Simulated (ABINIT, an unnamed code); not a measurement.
An input for ABINIT 10.8.3 (TlSe (I4/mcm)):

```
acell 3*1.0 Angstrom
rprim 
  -4.010000000000 4.010000000000 3.485500000000
  4.010000000000 -4.010000000000 3.485500000000
  4.010000000000 4.010000000000 -3.485500000000
ntypat 2
znucl 81 34
natom 8
typat 1 1 1 1 2 2 2 2
xred 
  0.250000000000 0.250000000000 0.000000000000
  0.750000000000 0.750000000000 0.000000000000
  0.750000000000 0.250000000000 0.500000000000
  0.250000000000 0.750000000000 0.500000000000
  0.678400000000 0.178400000000 0.856800000000
  0.178400000000 0.321600000000 0.500000000000
  0.321600000000 0.821600000000 0.143200000000
  0.821600000000 0.678400000000 0.500000000000
pp_dirpath "pseudos"
pseudos "Tl.upf, Se.upf"
ecut 48
ngkpt 2 2 2
nshiftk 1
shiftk 0 0 0
kptopt 1
chksymbreak 0
istwfk *1
occopt 1
irdwfk 1
optdriver 3
nband 236
ecuteps 5.2
inclvkb 2
awtr 1
symchi 1
indata_prefix "in"
outdata_prefix "out"
tmpdata_prefix "tmp"
```

```sh
OMP_NUM_THREADS=1 mpirun -n 16 abinit run.abi > log
```

**Question.** Estimate wall time and host memory on 16 MPI ranks of Arm Neoverse V2, shared host.

It took 2.6 min; on shared hardware allow 78 s to 5.2 min. Peak host memory was 23 GiB.

[Paths, hosts, dates, memory and timing lines, banners, echoed tables and standing remarks are left out of the program output.]

[Logs are printed without paths, hosts, clocks, repeated set-up lines and the standing remarks that a program may print on its own settings, such as how far it seeks lower states.]

[Runs of the session that timed out or met a known fault of the program may be left out.]

[Hosts, paths, dates, database ids (printed as entryN), source tags and the programs' standing remarks are cut or masked in the printed files.]

[G0W0 gaps are taken among the corrected bands and points alone; a level outside them can change the order at an edge.]

[Where the unnamed code stands beside ABINIT at settings called matched, ABINIT's density can come from a denser mesh and the files from another edition; pairs whose starting gaps differed by over 0.03 eV were left out, so agreement reads better than it is.]
